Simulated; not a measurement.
# Angle-resolved view of bilayer T-MnO2, part 2 of 4

How far below the vacuum do the levels of bilayer T-MnO2 lie, and where along the normal do they sit?

DFT, r2SCAN+U, plane-wave PAW, default files, scalar-relativistic.

So far. Step 2 (The crystal that the slab is cut from): This run is spin-polarised, with a net moment of 3.00 μB a cell.

### 3. Relaxing the atoms

System of this step: MnO2. The cell holds 6 atoms: 4 O and 2 Mn. Cell: a = 2.857 Å, b = 2.857 Å, c = 21.500 Å, α = 90.0°, β = 90.0°, γ = 120.0°. It derives from MnO2. How the cell was made: sheets cut from a layered crystal; 2 sheets. Regions: L1, 1 atom (1 O); L2, 1 atom (1 Mn); L3, 1 atom (1 O); mid, 1 atom (1 O); rest, 2 atoms (1 Mn and 1 O). Vacuum lies along c.

The cut or typed positions aren't at rest, and spectra shift with geometry, so the relaxation comes first. A dispersion term is on, which sets the spacing of the sheets.

The input, input.yaml:

```yaml
crystal:
  lattice:
    - [2.85657818, 0.0, 0.0]
    - [-1.42828909, 2.473869272, 0.0]
    - [0.0, 0.0, 21.4998326192]
  atoms:
    - { symbol: O, position: [0.333333333, 0.666666667, 0.651160075] }
    - { symbol: Mn, position: [0.0, 0.0, 0.607009532], spin: 4.0 }
    - { symbol: O, position: [0.666666667, 0.333333333, 0.562858989] }
    - { symbol: O, position: [0.333333333, 0.666666667, 0.437141011] }
    - { symbol: Mn, position: [0.0, 0.0, 0.392990468], spin: 4.0 }
    - { symbol: O, position: [0.666666667, 0.333333333, 0.348839925] }
magnetization:
  spin_polarized: true
kpoints:
  mp_grid: { grid: [12, 12, 1] }
scf:
  occupations: { method: fermi_dirac, width: 0.02 }
  n_extra_bands: 8
hamiltonian:
  xc: r2scan
  pseudopotentials: { kind: paw }
  dispersion: d3bj
  hubbard: [{ species: Mn, l: d, u_eff: 1.9 }]
output:
  forces: true
  write_potential: true
  volumetric_format: []
relax:
  f_tol: 0.03
  max_steps: 45
  cell: { fix: [c, alpha, beta] }
```

Command:

```console
dft run input.yaml --threads 4 --pin off --max-ram 8192MiB --backend cpu --events-out ev --progress --plain --runs-dir out
```

Numbers of over 12 decimals in the logs are rounded to 6 here.

What it wrote:

```text
Warning: the band count 35 (scf.n_extra_bands) hosts the net moment |M| = 8.0000 μB (N_el = 54) but caps the reachable moment at 2·n_bands − N_el = 16.0000 μB, below the 38 bands that the automatic rule leaves for it — a moment growing past the seed, or the majority channel's smearing tail, pins there with fewer empty majority states than that count leaves; raise or omit scf.n_extra_bands unless the cap is intended
Warning: the engine holds no damping parameters fitted to this dispersion correction and functional, so the run takes those fitted to r2scan beside the three-body term, which d3bj leaves out (hamiltonian.dispersion, under Limitations)
[...]
Crystal: 6 atoms, lattice volume = 151.935 Å³
Basis set: ecut = 500 eV, 3859 PW (Γ), exchange–correlation on 96×96×640 points (64 copies of the dense FFT grid, shifted against one another)
Bands: 35, of which v1, the nominal top of the filled ones, is band 27 counted from 1 (26 counted from 0)
Symmetry: 12 space group operations
[...]
k-points: 19 of 144
[...]
Starting moments: Σ|m| = 8 μB on 2 of 6 sites
[...]
SCF iter   1: F=—  HF=-10084.738997 eV  |F-HF|=—  |Δ(HF+E_count)|=         —  Δρ=8.50e-2 (↑8.50e-2 ↓6.76e-2)  dr2=2.97e1  dr2_τ=4.76e-1  dr2_m=1.17e0  M=6.000 μB ∫|m|=7.031 μB  β_m=0.30  ethr=3.10e-3  ⟨swp⟩=9.2  Hψ=6328  notcnv=0
[...]
SCF iter  16: F=-10081.370697 eV  HF=-10081.370697 eV  |F-HF|=8.52e-8  |Δ(HF+E_count)|=   1.32e-6  Δρ=2.64e-6 (↑2.31e-6 ↓2.64e-6)  dr2=1.62e-8  dr2_τ=3.98e-10  dr2_m=1.14e-9  M=6.000 μB ∫|m|=6.587 μB  ethr=1.85e-10  ⟨swp⟩=11.2  Hψ=9998  notcnv=0
SCF 1 converged in 16 iterations: F = -10081.370697 eV  dr2 = 1.62e-8
[...]
relax step   1: F+E_penalty+E_count = -10081.37069681 eV  Δ(F+E_penalty+E_count) = +0.000e0 eV  max|allowed force component| = 3.672e-2 eV/Å  Δτ_max = 0.0000 Å  P = +0.406 GPa  Ω = 151.935 Å³  fix = [c, alpha, beta]  reactions: c +0.048 GPa  (16 SCF iters, dr2 threshold 1.00e-7 eV, accepted)
Crystal: 6 atoms, lattice volume = 152.478 Å³
[...]
Starting moments: Σ|m| = 8 μB on 2 of 6 sites; this step starts from the density that it was given
[...]
iter 1 solved again at ethr=8.38e-5 eV; its pass at ethr=3.10e-3 eV (dr2=4.53e-2 eV) is discarded
[...]
SCF iter   9: F=-10081.372079 eV  HF=-10081.372078 eV  |F-HF|=4.93e-7  |Δ(HF+E_count)|=   5.25e-7  Δρ=8.12e-6 (↑7.94e-6 ↓8.12e-6)  dr2=7.56e-8  dr2_τ=6.65e-9  dr2_m=1.91e-8  M=6.000 μB ∫|m|=6.606 μB  ethr=1.11e-9  ⟨swp⟩=11.0  Hψ=9804  notcnv=0
SCF 2 converged in 9 iterations: F = -10081.372079 eV  dr2 = 7.56e-8
relax step   2: F+E_penalty+E_count = -10081.37207881 eV  Δ(F+E_penalty+E_count) = -1.382e-3 eV  max|allowed force component| = 3.134e-2 eV/Å  Δτ_max = 0.0547 Å  P = +0.233 GPa  Ω = 152.478 Å³  energy of the carried Pulay correction = -1.990e-4 eV  fix = [c, alpha, beta]  reactions: c +0.148 GPa  (9 SCF iters, dr2 threshold 6.00e-7 eV, accepted)
Crystal: 6 atoms, lattice volume = 152.755 Å³
[...]
SCF iter  10: F=-10081.372508 eV  HF=-10081.372508 eV  |F-HF|=1.06e-7  |Δ(HF+E_count)|=   2.06e-7  Δρ=2.59e-6 (↑2.59e-6 ↓1.68e-6)  dr2=3.16e-9  dr2_τ=2.51e-10  dr2_m=4.52e-9  M=6.000 μB ∫|m|=6.618 μB  ethr=2.14e-11  ⟨swp⟩=9.5  Hψ=8513  notcnv=0
SCF 3 converged in 10 iterations: F = -10081.372508 eV  dr2 = 3.16e-9
relax step   3: F+E_penalty+E_count = -10081.37250794 eV  Δ(F+E_penalty+E_count) = -4.291e-4 eV  max|allowed force component| = 1.175e-2 eV/Å  Δτ_max = 0.0193 Å  P = +0.053 GPa  Ω = 152.755 Å³  energy of the carried Pulay correction = -3.003e-4 eV  fix = [c, alpha, beta]  reactions: c +0.037 GPa  (10 SCF iters, dr2 threshold 1.90e-7 eV, accepted)
[...]
relax step   4: F+E_penalty+E_count = -10081.37250116 eV  Δ(F+E_penalty+E_count) = +6.785e-6 eV  max|allowed force component| = 2.765e-3 eV/Å  Δτ_max = 0.0006 Å  P = +0.005 GPa  Ω = 152.823 Å³  energy of the carried Pulay correction = -3.251e-4 eV  fix = [c, alpha, beta]  reactions: c +0.007 GPa  (9 SCF iters, dr2 threshold 9.50e-9 eV, accepted)
[...]
SCF iter   1: F=—  HF=-10081.372548 eV  |F-HF|=—  |Δ(HF+E_count)|=         —  Δρ=2.82e-5 (↑2.69e-5 ↓2.82e-5)  dr2=1.21e-7  dr2_τ=2.79e-8  dr2_m=6.72e-9  M=6.000 μB ∫|m|=6.622 μB  β_m=1.00  ethr=5.63e-7  ⟨swp⟩=4.0  Hψ=10831  notcnv=0
eigensolver tolerance schedule: the retry pair's looser diagonalisation over-reported the residual by 2522.07 of it (diagonalisation noise at 0.85 of the residual, at the tolerance the schedule requests for it); recorded, not acted on — ethr = c·dr2/N_el stays at c = 1.0e-1
[...]
SCF iter   2: F=—  HF=-10081.372593 eV  |F-HF|=—  |Δ(HF+E_count)|=   4.45e-5  Δρ=1.92e-5 (↑1.91e-5 ↓1.92e-5)  dr2=5.95e-8  dr2_τ=6.50e-6  dr2_m=3.45e-10  M=6.000 μB ∫|m|=6.622 μB  β_m=1.00  ethr=2.23e-10  ⟨swp⟩=3.9  Hψ=3855  notcnv=0  κ⁻¹=1.0e0(r=1)
[...]
SCF iter  13: F=-10081.372821 eV  HF=-10081.372821 eV  |F-HF|=3.64e-12  |Δ(HF+E_count)|=   3.27e-9  Δρ=4.39e-8 (↑1.96e-8 ↓4.39e-8)  dr2=9.56e-13  dr2_τ=5.98e-14  dr2_m=1.37e-12  M=6.000 μB ∫|m|=6.622 μB  ethr=1.00e-12  ⟨swp⟩=7.6  Hψ=6844  notcnv=0
SCF 5 converged in 13 iterations: F = -10081.372821 eV  dr2 = 9.56e-13
relax step   5: F+E_penalty+E_count = -10081.37282118 eV  Δ(F+E_penalty+E_count) = -3.200e-4 eV  max|allowed force component| = 2.741e-3 eV/Å  Δτ_max = 0.0000 Å  P = +0.005 GPa  Ω = 152.823 Å³  fix = [c, alpha, beta]  reactions: c +0.005 GPa  stress off target by 4.58e-3 GPa on what of the cell is left free  SCF on the basis re-selected at this cell (its energy is not comparable with the rows above)  (13 SCF iters)
basis re-selected at this cell: Δ(F+E_penalty+E_count) = -3.200e-4 eV, ΔP = -0.000 GPa vs the last step (what re-selecting the basis moved, of the pressure what is left beyond the Pulay correction that the steps carried, after the strain that the cell walked since its last selection, with what the two solves' SCF thresholds leave and, on support functions, any second-order correction that the steps lacked; it is no m [...]
WARN: The output density's exchange-correlation potential varies sharply where the density is thin. Do not read a vacuum level from v_tot or v_xc, or from such a field of the output density. On a cell that repeats whose density bears no net charge and no dipole along the vacuum's axis use v_es (v_loc + v_h of the components); under efield.dipole_correction with no amplitude use v_es + v_field, which holds any externa [...]
SCF converged after 13 iterations
Stability not checked: this state was not tested for a lower state beside it, because the mixer in use, unlike msr1, does not test its closes by its own steps (another_mixer; see scf.mixing.algorithm and scf.lower_state_search)
an eigenvalue changed by more than its tolerance at an iteration that met the thresholds in force, so the SCF went on 2 times, its first undamped step at iteration 12: the last check found none over its tolerance
Magnetization: 6.0000 μB (30.0000 up, 24.0000 down)
Absolute magnetization: 6.6257 μB (∫|ρ↑−ρ↓|, with the PAW one-centre terms)
[...]
Per-site moments (μB) at R_I (Å): [(-0.054546, 0.786343), (2.721310, 0.786121), (-0.055170, 0.786121), (-0.055170, 0.786121), (2.721310, 0.786121), (-0.054546, 0.786343)]
Free energy (F): -10081.372821 eV
[...]
Internal energy: -10081.372821 eV  (E = F + TS)
E sigma→0 (E₀):  -10081.372821 eV
Fermi energy:    -0.805520 eV
[...]
--- Forces (eV/Å), atoms counted from 1 ---
  atom   1  O      0.00000000    -0.00000000     0.00274068
  atom   2  Mn    -0.00000000     0.00000000    -0.00049322
  atom   3  O      0.00000000     0.00000000    -0.00237657
  atom   4  O      0.00000000    -0.00000000     0.00237657
  atom   5  Mn    -0.00000000    -0.00000000     0.00049322
  atom   6  O      0.00000000     0.00000000    -0.00274068
  max |Σ_I F_I| component: 1.81e-20 eV/Å
--- Stress (GPa, compression-positive) ---
        0.004577       0.000000       0.000000
       -0.000000       0.004577       0.000000
        0.000000       0.000000       0.004738
  P = ⅓ Tr σ = 0.0046 GPa (0.046 kbar)
--- Band table (eV; the first three rows and the last of 38) ---
  k-point 0 ↑: bands = [... 23 lower, -2.7594, -2.6428, -2.6428, -2.6159, -2.6159, -2.5230, -2.1953, 1.6666, ... 4 higher]
  k-point 1 ↑: bands = [... 23 lower, -3.0222, -2.9964, -2.6160, -2.6079, -2.5790, -2.3563, -2.0438, 1.4301, ... 4 higher]
  k-point 2 ↑: bands = [... 23 lower, -3.4676, -2.8414, -2.5961, -2.5614, -2.4154, -2.3563, -2.0036, 0.8631, ... 4 higher]
  k-point 18 ↓: bands = [... 23 lower, -4.0169, 1.3080, 1.3557, 1.9575, 1.9575, 1.9753, 1.9753, 2.8925, ... 4 higher]
Occupation matrices written to <dir>
--- The result so far, ahead of a search for a lower minimum behind the relaxation; the run's own can be another ---
--- Relaxed structure (4 steps of the walk, 4 accepted, 1 SCFs on fresh bases) ---
  F+E_penalty+E_count = -10081.37282118 eV   max|allowed force component| = 2.741e-3 eV/Å   (the final SCF, on the basis selected at the relaxed cell)
  cell:  # Å, volume = 152.8233 Å³
    - [2.864916, 0, 0]
    - [-1.432458, 2.481090, 0]
    - [0, 0, 21.4998326192]
  atoms:
    - { symbol: O, position: [0.333333, 0.666667, 0.649473] }
    - { symbol: Mn, position: [0, 0, 0.605397] }
    - { symbol: O, position: [0.666667, 0.333333, 0.561371] }
    - { symbol: O, position: [0.333333, 0.666667, 0.438629] }
    - { symbol: Mn, position: [0, 0, 0.394603] }
    - { symbol: O, position: [0.666667, 0.333333, 0.350527] }
--- Search for a lower minimum behind the relaxation: the rows below count on from the relaxation's ---
SCF iter   1: F=-10061.740205 eV  HF=-10083.852536 eV  |F-HF|=2.21e1  |Δ(HF+E_count)|=         —  Δρ=8.86e-2 (↑8.86e-2 ↓6.71e-2)  dr2=2.98e1  dr2_τ=5.16e-1  dr2_m=1.58e0  M=6.000 μB ∫|m|=6.978 μB  β_m=0.30  ethr=3.10e-3  ⟨swp⟩=9.3  Hψ=6544  notcnv=0
[...]
SCF iter  17: F=-10081.372821 eV  HF=-10081.372821 eV  |F-HF|=1.53e-8  |Δ(HF+E_count)|=   6.24e-8  Δρ=1.14e-6 (↑1.09e-6 ↓1.14e-6)  dr2=2.00e-9  dr2_τ=8.78e-11  dr2_m=4.35e-11  M=6.000 μB ∫|m|=6.622 μB  ethr=1.51e-11  ⟨swp⟩=3.0  Hψ=3486  notcnv=0
SCF 1 converged in 17 iterations: F = -10081.372821 eV  dr2 = 2.00e-9
a single-point calculation of the run's input, under the relaxation's own `scf.mixing.negative_modes` where the relaxation goes by `scf.lower_state_search: light` itself or types `scf.max_iter`, was made at the relaxed geometry, from the atoms, in 17 SCF iterations in all. It converged +0.0 meV from the relaxation's final energy, with moments (-0.05, 2.72, -0.06, -0.06, 2.72, -0.05 Bohr magnetons, atom by atom), which does not count as lower, and the relaxation's result stands. No further magnetic order was relaxed to its end, and one can end lower (see `relax.adjacent_minimum`). Of the state that the single point found these notices stand: [rest of the remark cut]
SCF converged after 13 iterations
[...]
Magnetization: 6.0000 μB (30.0000 up, 24.0000 down)
Absolute magnetization: 6.6257 μB (∫|ρ↑−ρ↓|, with the PAW one-centre terms)
[...]
Per-site moments (μB) at R_I (Å): [(-0.054546, 0.786343), (2.721310, 0.786121), (-0.055170, 0.786121), (-0.055170, 0.786121), (2.721310, 0.786121), (-0.054546, 0.786343)]
Free energy (F): -10081.372821 eV
[...]
Internal energy: -10081.372821 eV  (E = F + TS)
E sigma→0 (E₀):  -10081.372821 eV
Fermi energy:    -0.805520 eV
[...]
--- Forces (eV/Å), atoms counted from 1 ---
  atom   1  O      0.00000000    -0.00000000     0.00274068
  atom   2  Mn    -0.00000000     0.00000000    -0.00049322
  atom   3  O      0.00000000     0.00000000    -0.00237657
  atom   4  O      0.00000000    -0.00000000     0.00237657
  atom   5  Mn    -0.00000000    -0.00000000     0.00049322
  atom   6  O      0.00000000     0.00000000    -0.00274068
  max |Σ_I F_I| component: 1.81e-20 eV/Å
--- Stress (GPa, compression-positive) ---
        0.004577       0.000000       0.000000
       -0.000000       0.004577       0.000000
        0.000000       0.000000       0.004738
  P = ⅓ Tr σ = 0.0046 GPa (0.046 kbar)
--- Band table (eV; the first three rows and the last of 38) ---
  k-point 0 ↑: bands = [... 23 lower, -2.7594, -2.6428, -2.6428, -2.6159, -2.6159, -2.5230, -2.1953, 1.6666, ... 4 higher]
  k-point 1 ↑: bands = [... 23 lower, -3.0222, -2.9964, -2.6160, -2.6079, -2.5790, -2.3563, -2.0438, 1.4301, ... 4 higher]
  k-point 2 ↑: bands = [... 23 lower, -3.4676, -2.8414, -2.5961, -2.5614, -2.4154, -2.3563, -2.0036, 0.8631, ... 4 higher]
  k-point 18 ↓: bands = [... 23 lower, -4.0169, 1.3080, 1.3557, 1.9575, 1.9575, 1.9753, 1.9753, 2.8925, ... 4 higher]
--- Relaxed structure (4 steps of the walk, 4 accepted, 1 SCFs on fresh bases) ---
[...]
cell:  # Å, volume = 152.8233 Å³
    - [2.864916, 0, 0]
    - [-1.432458, 2.481090, 0]
    - [0, 0, 21.4998326192]
  atoms:
    - { symbol: O, position: [0.333333, 0.666667, 0.649473] }
    - { symbol: Mn, position: [0, 0, 0.605397] }
    - { symbol: O, position: [0.666667, 0.333333, 0.561371] }
    - { symbol: O, position: [0.333333, 0.666667, 0.438629] }
    - { symbol: Mn, position: [0, 0, 0.394603] }
    - { symbol: O, position: [0.666667, 0.333333, 0.350527] }
```

Elapsed: 64 s, on 4 threads of Arm Neoverse V2, shared host; peak memory 1.1 GiB.

Relaxation path:

| step | energy less that of the first step (eV) | largest force component (eV/Å) | pressure (GPa) | volume (Å³) |
| --- | --- | --- | --- | --- |
| 1 | 0.0000 | 0.0367 | 0.41 | 151.94 |
| 2 | -0.0014 | 0.0313 | 0.23 | 152.48 |
| 3 | -0.0018 | 0.0118 | 0.05 | 152.76 |
| 4 | -0.0018 | 0.0028 | 0.01 | 152.82 |
| 5* | -0.0021 | 0.0027 | 0.00 | 152.82 |
| 5* | -0.0021 | 0.0027 | 0.00 | 152.82 |

Relaxation steps marked * repeat the geometry before them on a plane-wave basis chosen anew for their cell, so energy and pressure can jump there.

The run keeps the 12 symmetry operations that it works with, so distortions that break them were not tested.

| cell as run | before | after | change |
| --- | --- | --- | --- |
| a (Å) | 2.857 | 2.865 | +0.3 % |
| b (Å) | 2.857 | 2.865 | +0.3 % |

The atoms that moved most (Å, along periodic axes as changes of fractional coordinates times the final cell, across vacuum about the mean position):

| atom | dx | dy | dz | length |
| --- | --- | --- | --- | --- |
| O1 | 0.000 | 0.000 | -0.036 | 0.036 |
| O6 | 0.000 | 0.000 | 0.036 | 0.036 |
| Mn5 | 0.000 | 0.000 | 0.035 | 0.035 |
| Mn2 | 0.000 | 0.000 | -0.035 | 0.035 |
| O4 | 0.000 | 0.000 | 0.032 | 0.032 |
| O3 | 0.000 | 0.000 | -0.032 | 0.032 |

Final coordinates:

```xyz
6
Lattice="2.8649 0.0000 0.0000 -1.4325 2.4811 0.0000 0.0000 0.0000 21.4998" Properties=species:S:1:pos:R:3
O     0.0000    1.6541   13.9636
Mn    0.0000    0.0000   13.0159
O     1.4325    0.8270   12.0694
O     0.0000    1.6541    9.4304
Mn    0.0000    0.0000    8.4839
O     1.4325    0.8270    7.5363
```

This step gave:

- free energy: -10081.3728 eV
- Fermi energy: -0.8055 eV
- magnetization: 6 μB
- absolute magnetization: 6.626 μB
- site moments: -0.05455, 2.721, -0.05517, -0.05517, 2.721, -0.05455 μB
- pressure: 0.004630 GPa
- gap on the k-mesh: 2.375 eV
- ionisation potential, upper face: 8.602 eV
- upper vacuum level less the lowest empty level (Kohn–Sham affinity): 6.226 eV
- ionisation potential, lower face: 8.602 eV

The relaxation ends with a largest force component of 0.0027 eV/Å.

### 4. Bands by layer

The main run: bands along the zone's path, each state's share in the top and middle regions, the DOS and the planar potential.

The input, input.yaml:

```yaml
crystal:
  lattice:
    - [2.864916105, 0.0, 0.0]
    - [-1.4324580525, 2.4810901267, 0.0]
    - [0.0, 0.0, 21.4998326192]
  atoms:
    - { symbol: O, position: [0.3333333333, 0.6666666667, 0.6494734652] }
    - { symbol: Mn, position: [0.0, 0.0, 0.6053971747], spin: 4.0 }
    - { symbol: O, position: [0.6666666667, 0.3333333333, 0.561371124] }
    - { symbol: O, position: [0.3333333333, 0.6666666667, 0.438628876] }
    - { symbol: Mn, position: [0.0, 0.0, 0.3946028253], spin: 4.0 }
    - { symbol: O, position: [0.6666666667, 0.3333333333, 0.3505265348] }
magnetization:
  spin_polarized: true
kpoints:
  mp_grid: { grid: [12, 12, 1] }
scf:
  occupations: { method: fermi_dirac, width: 0.02 }
  n_extra_bands: 8
hamiltonian:
  xc: r2scan
  pseudopotentials: { kind: paw }
  hubbard: [{ species: Mn, l: d, u_eff: 1.9 }]
output:
  forces: true
  write_potential: true
  volumetric_format: []
  efg: { contact_densities: true }
  dos:
    projected: true
    de: 0.05
    e_range: [-30, 12]
    method: { smearing: { sigma: 0.12, scheme: gaussian } }
  eigenstates:
    kpoints:
      - [0.33333333, 0.33333333, 0.0]
      - [0.31666667, 0.31666667, 0.0]
      - [0.3, 0.3, 0.0]
      - [0.28333333, 0.28333333, 0.0]
      - [0.26666667, 0.26666667, 0.0]
      - [0.25, 0.25, 0.0]
      # [... 40 more points ...]
      - [0.36666667, 0.26666667, 0.0]
      - [0.35, 0.3, 0.0]
    e_range: [-8.0, 6.0]
    unfold:
      supercell_matrix: [[1, 0, 0], [0, 1, 0], [0, 0, 1]]
      layers: { axis: 3, edges: [0.162792, 0.42442, 0.57558, 0.576045, 0.837208] }
```

What it wrote:

```text
[...]
Crystal: 6 atoms, lattice volume = 152.823 Å³
Basis set: ecut = 500 eV, 3859 PW (Γ), exchange–correlation on 96×96×640 points (64 copies of the dense FFT grid, shifted against one another)
Bands: 35, of which v1, the nominal top of the filled ones, is band 27 counted from 1 (26 counted from 0)
Symmetry: 12 space group operations
[...]
k-points: 19 of 144
[...]
Starting moments: Σ|m| = 8 μB on 2 of 6 sites
[...]
SCF iter   1: F=—  HF=-10083.560869 eV  |F-HF|=—  |Δ(HF+E_count)|=         —  Δρ=8.86e-2 (↑8.86e-2 ↓6.71e-2)  dr2=2.98e1  dr2_τ=5.16e-1  dr2_m=1.58e0  M=6.000 μB ∫|m|=6.978 μB  β_m=0.30  ethr=3.10e-3  ⟨swp⟩=9.3  Hψ=6392  notcnv=0
[...]
SCF iter  17: F=-10081.081155 eV  HF=-10081.081155 eV  |F-HF|=1.57e-8  |Δ(HF+E_count)|=   6.19e-8  Δρ=1.15e-6 (↑1.08e-6 ↓1.15e-6)  dr2=1.99e-9  dr2_τ=8.85e-11  dr2_m=4.84e-11  M=6.000 μB ∫|m|=6.622 μB  ethr=1.53e-11  ⟨swp⟩=10.7  Hψ=8517  notcnv=0
SCF 1 converged in 17 iterations: F = -10081.081155 eV  dr2 = 1.99e-9
[...]
NSCF: frozen V_eff on 48 k-points
SCF converged after 17 iterations
Magnetization: 6.0000 μB (30.0000 up, 24.0000 down)
Absolute magnetization: 6.6257 μB (∫|ρ↑−ρ↓|, with the PAW one-centre terms)
[...]
Per-site moments (μB) at R_I (Å): [(-0.054541, 0.786343), (2.721302, 0.786121), (-0.055167, 0.786121), (-0.055167, 0.786121), (2.721302, 0.786121), (-0.054541, 0.786343)]
Free energy (F): -10081.081155 eV
[...]
Internal energy: -10081.081155 eV  (E = F + TS)
E sigma→0 (E₀):  -10081.081155 eV
Fermi energy:    -0.805494 eV
[...]
--- Forces (eV/Å), atoms counted from 1 ---
  atom   1  O      0.00000000    -0.00000000     0.01295734
  atom   2  Mn     0.00000000     0.00000000     0.02055713
  atom   3  O      0.00000000     0.00000000     0.00486551
  atom   4  O      0.00000000    -0.00000000    -0.00486551
  atom   5  Mn     0.00000000    -0.00000000    -0.02055713
  atom   6  O      0.00000000     0.00000000    -0.01295734
  max |Σ_I F_I| component: 3.70e-17 eV/Å
[...]
atom   1  O  V_zz =    -3.518581   η = 0.0000   by run symmetry: allowed
[...]
atom   2  Mn V_zz =    +2.033680   η = 0.0000   by run symmetry: allowed
[...]
atom   3  O  V_zz =    -3.522475   η = 0.0000   by run symmetry: allowed
[...]
atom   4  O  V_zz =    -3.522475   η = 0.0000   by run symmetry: allowed
[...]
atom   5  Mn V_zz =    +2.033680   η = 0.0000   by run symmetry: allowed
[...]
atom   6  O  V_zz =    -3.518581   η = 0.0000   by run symmetry: allowed
[...]
--- Band table (eV; the first three rows and the last of 38) ---
  k-point 0 ↑: bands = [... 23 lower, -2.7593, -2.6428, -2.6428, -2.6159, -2.6159, -2.5230, -2.1953, 1.6666, ... 4 higher]
  k-point 1 ↑: bands = [... 23 lower, -3.0222, -2.9964, -2.6160, -2.6079, -2.5790, -2.3562, -2.0438, 1.4301, ... 4 higher]
  k-point 2 ↑: bands = [... 23 lower, -3.4676, -2.8414, -2.5961, -2.5614, -2.4154, -2.3563, -2.0036, 0.8631, ... 4 higher]
  k-point 18 ↓: bands = [... 23 lower, -4.0169, 1.3080, 1.3557, 1.9575, 1.9575, 1.9753, 1.9753, 2.8925, ... 4 higher]
Occupation matrices written to <dir>
```

Elapsed: 25 s, on 4 threads; peak memory 1.1 GiB; 97 s of CPU time.

This step gave:

| Property | Result |
| --- | --- |
| free energy | -10081.0812 eV |
| site moments | -0.05454, 2.721, -0.05517, -0.05517, 2.721, -0.05454 μB |
| upper vacuum level less the lowest empty level (Kohn–Sham affinity) | 6.281 eV |
| gap on the path | 2.321 eV |

(Part 2 of 4 ends here.)

[Logs are printed without paths, hosts, clocks, repeated set-up lines and the standing remarks that a program may print on its own settings, such as how far it seeks lower states.]

[Hosts, paths, dates, database ids (printed as entryN), source tags and the programs' standing remarks are cut or masked in the printed files.]

[Maps of the electrostatic potential energy from the program leave out the sawtooth potential of an applied field or a dipole correction, so their vacuum need not be flat; work functions include it.]
